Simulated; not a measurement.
## MoS2: convergence and level of theory in optics

Settings are changed, step by step, from a base run on MoS2.

Main program and level: unnamed code; DFT, PBE, plane-wave PAW, default files, scalar-relativistic, independent-particle optical response without local fields.

This is a report of a sequence of runs, with most program output left out.

## Step 1: The starting structure

It takes space group R3m (No. 160, trigonal). The conventional cell has a = 3.160 Å, b = 3.160 Å, c = 18.450 Å, α = 90.00°, β = 90.00°, γ = 120.00°. Nearest to Mo lie 6 S at 2.39 Å. Nearest to S lie 3 Mo at 2.39 Å. S has 3 Mo at 2.39 Å nearest. Farther neighbours and most contacts between anions are not listed.

Structure file:

```cif
data_structure
_symmetry_space_group_name_H-M 'P 1'
_symmetry_Int_Tables_number 1
_cell_length_a 6.4149
_cell_length_b 6.4149
_cell_length_c 6.4149
_cell_angle_alpha 28.517
_cell_angle_beta 28.517
_cell_angle_gamma 28.517
_cell_volume 53.18
loop_
_atom_site_label
_atom_site_type_symbol
_atom_site_fract_x
_atom_site_fract_y
_atom_site_fract_z
_atom_site_occupancy
Mo1 Mo 0.00000 0.00000 0.00000 1
S2 S 0.41700 0.41700 0.41700 1
S3 S 0.25000 0.25000 0.25000 1
```

## Step 2: Spectrum

The spectrum is a sum over vertical transitions between filled and empty bands at the fixed density, so many empty bands are needed.

File input.yaml:

```yaml
crystal:
  lattice:
    - [1.58, 0.9122134253, 6.15]
    - [-1.58, 0.9122134253, 6.15]
    - [0.0, -1.8244268506, 6.15]
  atoms:
    - { symbol: Mo, position: [0.0, 0.0, 0.0] }
    - { symbol: S, position: [0.417, 0.417, 0.417] }
    - { symbol: S, position: [0.25, 0.25, 0.25] }
kpoints:
  mp_grid: { grid: [8, 8, 8] }
scf:
  occupations: { method: fixed }
hamiltonian:
  xc: pbe
  pseudopotentials: { kind: paw }
output:
  optics:
    e_range: [0, 22]
    de: 0.05
    sigma: 0.15
    nscf_kmesh: { grid: [12, 12, 12] }
    bands: { spectra_wanted_up_to: 22 }
```

Started as:

```sh
$ dft run input.yaml --threads 4 --pin off --max-ram 8192MiB --backend cpu --events-out ev --progress --plain --runs-dir out
```

Elapsed: 48 s, on 4 threads of Intel Xeon Platinum 8488C (Sapphire Rapids), shared host; peak memory 1.6 GiB; 3 min of CPU time.

Read-outs, printed or worked out from the files:

* electronic dielectric constant ε∞, mean over x, y and z (by symmetry where fewer were run): 13.92
* absorption onset, first axis (α over 10⁴ cm⁻¹, or the direct gap if that lies higher): 1.709 eV
* main peak of Im epsilon, first axis: 2.868 eV
* photocurrent from vertical transitions in a film 500 nm thick on a perfect mirror (two passes), AM1.5G, no front reflection, all carriers collected: 22.21 mA/cm²
* least direct gap on the mesh: 1.709 eV
* bands summed: 45
* spectra valid up to: 30.39 eV
* program's estimate of the k-sum error in Im epsilon: 0.12 %
* electrons in the f-sum: 21.02

The Im ε has structure finer than the step of the table below, so its rows give means over 1 eV, whole bins alone (the curve runs from 0 to 22 eV). Peaks (eV: height): E ∥ x or y 2.9: 33.5, 10.4: 6.13; E ∥ z 5.8: 20.9, 8.6: 9.06.

The Im ε by photon energy; means over each step:

```tsv
photon energy (eV)	E ∥ x or y	E ∥ z
1	0.00935	0
2	8.08	0.680
3	25.3	4.63
4	14.7	5.52
5	12.5	15.8
6	8.12	14.7
7	5.42	5.09
8	3.04	5.90
9	2.55	7.99
10	4.95	7.72
11	4.91	4.15
12	4.10	4.14
13	2.77	2.78
14	2.41	2.23
15	1.79	1.31
16	1.20	1.00
17	0.869	0.663
18	0.580	0.470
19	0.377	0.345
20	0.296	0.301
21	0.234	0.232
```

## Step 3: Sum at the mesh points, 12×12×12

Without k·p interpolation the sum runs over the mesh points alone, as most programs do it; it is cheaper and noisier.

Edit input.yaml of step 2 so:

```diff
@@ -22,2 +22,3 @@
     nscf_kmesh: { grid: [12, 12, 12] }
+    kdotp_interpolation: "off"
     bands: { spectra_wanted_up_to: 22 }
```

Wall time 25 s (4 threads); peak memory 0.8 GiB; 93 s of CPU time.

Numbers from this step:

* electronic dielectric constant ε∞, mean over x, y and z (by symmetry where fewer were run): 13.93
* electrons in the f-sum: 21.03

The sum runs over mesh points 0.19 Å⁻¹ apart with no interpolation, so peaks are partly noise of the mesh and static values carry its error.

The Im ε, E ∥ x or y has structure finer than the step of the table below, so its rows give means over 0.5 eV, whole bins alone (the curve runs from 0 to 22 eV). Peaks (eV: height): base run 2.85: 33.5, 10.40: 6.13; sum at the mesh points, 12×12×12 2.85: 35.8, 4.45: 18.4, 10.05: 6.50.

The runs together, line E ∥ x or y. Table of Im ε, E ∥ x or y by photon energy; means over each step:

```tsv
photon energy (eV)	base run	sum at the mesh points, 12×12×12
1.0	0	0
1.5	1.15	1.95
2.0	7.64	7.58
2.5	21.4	20.2
3.0	28.4	28.6
3.5	15.5	15.7
4.0	14.3	14.2
4.5	15.4	15.9
5.0	12.7	12.4
5.5	8.85	9.09
6.0	8.38	8.23
6.5	7.43	7.26
7.0	5.33	5.52
7.5	3.88	3.83
8.0	3.22	3.25
8.5	1.74	1.65
9.0	2.40	2.52
9.5	3.81	3.51
10.0	4.86	5.54
10.5	5.70	5.03
11.0	4.79	5.12
11.5	4.57	4.46
12.0	4.15	4.14
12.5	3.41	3.38
13.0	2.71	2.75
13.5	2.60	2.68
14.0	2.32	2.26
14.5	2.16	2.13
15.0	1.73	1.72
15.5	1.53	1.59
16.0	1.19	1.16
16.5	1.01	0.987
17.0	0.866	0.902
17.5	0.716	0.714
18.0	0.585	0.560
18.5	0.441	0.441
19.0	0.371	0.381
19.5	0.349	0.356
20.0	0.290	0.286
20.5	0.256	0.257
21.0	0.229	0.219
21.5	0.220	0.229
```

ε∞ stays at 13.9 and the least direct gap stays at 1.71 eV, in 52 % of the base run's time.

## Step 4: Norm-conserving files

Against step 2, at the same geometry, the potentials and the cutoff change.

Another family of potentials for the same physics.

This step: DFT, PBE, plane waves, norm-conserving files, scalar-relativistic, independent-particle optical response without local fields.

Edit input.yaml of step 3 so:

```diff
@@ -15,3 +15,3 @@
   xc: pbe
-  pseudopotentials: { kind: paw }
+  pseudopotentials: { kind: nc }
 output:
@@ -22,3 +22,2 @@
     nscf_kmesh: { grid: [12, 12, 12] }
-    kdotp_interpolation: "off"
     bands: { spectra_wanted_up_to: 22 }
```

The cutoff isn't typed and follows the default for these files.

It took 1.7 min on 4 threads; peak memory 2.8 GiB; 6.8 min of CPU time.

Read-outs, printed or worked out from the files:

- absorption onset, first axis (α over 10⁴ cm⁻¹, or the direct gap if that lies higher): 1.711 eV
- main peak of Im epsilon, first axis: 2.871 eV
- photocurrent from vertical transitions in a film 500 nm thick on a perfect mirror (two passes), AM1.5G, no front reflection, all carriers collected: 22.17 mA/cm²
- least direct gap on the mesh: 1.711 eV
- spectra valid up to: 30.40 eV
- program's estimate of the k-sum error in Im epsilon: 0.13 %
- electrons in the f-sum: 21.22

The Im ε, E ∥ x or y has structure finer than the step of the table below, so its rows give means over 1 eV, whole bins alone (the curve runs from 0 to 22 eV). Peaks (eV: height): base run 2.9: 33.5, 10.4: 6.13; norm-conserving files 2.9: 33.5, 10.4: 6.13.

The runs together, line E ∥ x or y. Table of Im ε, E ∥ x or y by photon energy; means over each step:

```tsv
photon energy (eV)	base run	norm-conserving files
1	0.00935	0.00902
2	8.08	8.06
3	25.3	25.3
4	14.7	14.7
5	12.5	12.5
6	8.12	8.12
7	5.42	5.43
8	3.04	3.04
9	2.55	2.54
10	4.95	4.93
11	4.91	4.93
12	4.10	4.13
13	2.77	2.80
14	2.41	2.44
15	1.79	1.83
16	1.20	1.23
17	0.869	0.891
18	0.580	0.597
19	0.377	0.387
20	0.296	0.304
21	0.234	0.240
```

ε∞ stays at 13.9, the least direct gap stays at 1.71 eV, the onset stays at 1.71 eV and the main peak stays at 2.87 eV, at 2.2 times the base run's time.

## Step 5: The ladder

Times are for 4 threads of Intel Xeon Platinum 8488C (Sapphire Rapids), shared host. The series side by side:

```tsv
no.	run	electronic dielectric constant ε∞, mean over x, y and z (by symmetry where fewer were run)	least direct gap on the mesh (eV)	time	memory (GiB)
1	spectrum	13.92	1.709	48 s	1.6
2	sum at the mesh points, 12×12×12 (k not converged)	13.93	1.709	25 s	0.80
3	norm-conserving files	13.93	1.711	1.7 min	2.8
```

## Step 6: What came out

| Item | Value |
| --- | --- |
| electronic dielectric constant ε∞, mean over x, y and z (by symmetry where fewer were run) (independent particles) | 13.9 |
| absorption onset, first axis (α over 10⁴ cm⁻¹, or the direct gap if that lies higher) | 1.71 eV |
| main peak of Im epsilon, first axis | 2.87 eV |
| photocurrent from vertical transitions in a film 500 nm thick on a perfect mirror (two passes), AM1.5G, no front reflection, all carriers collected | 22.2 mA/cm² |

**Reading.** ε∞ changes by under 1 % in “sum at the mesh points, 12×12×12” and “norm-conserving files”. Lines 0.15 eV wide carry a tail of absorption under the direct gap, past the threshold already at 1.55 eV. Excitons and phonon-assisted transitions are missing, and so are local fields; PBE gaps are as a rule too small, which pulls the onset down and ε∞ up. In the base run ε includes the program's bounded estimate of what the bands above those summed add.

[Logs are printed without paths, hosts, clocks, repeated set-up lines and the standing remarks that a program may print on its own settings, such as how far it seeks lower states.]

[Hosts, paths, dates, database ids (printed as entryN), source tags and the programs' standing remarks are cut or masked in the printed files.]
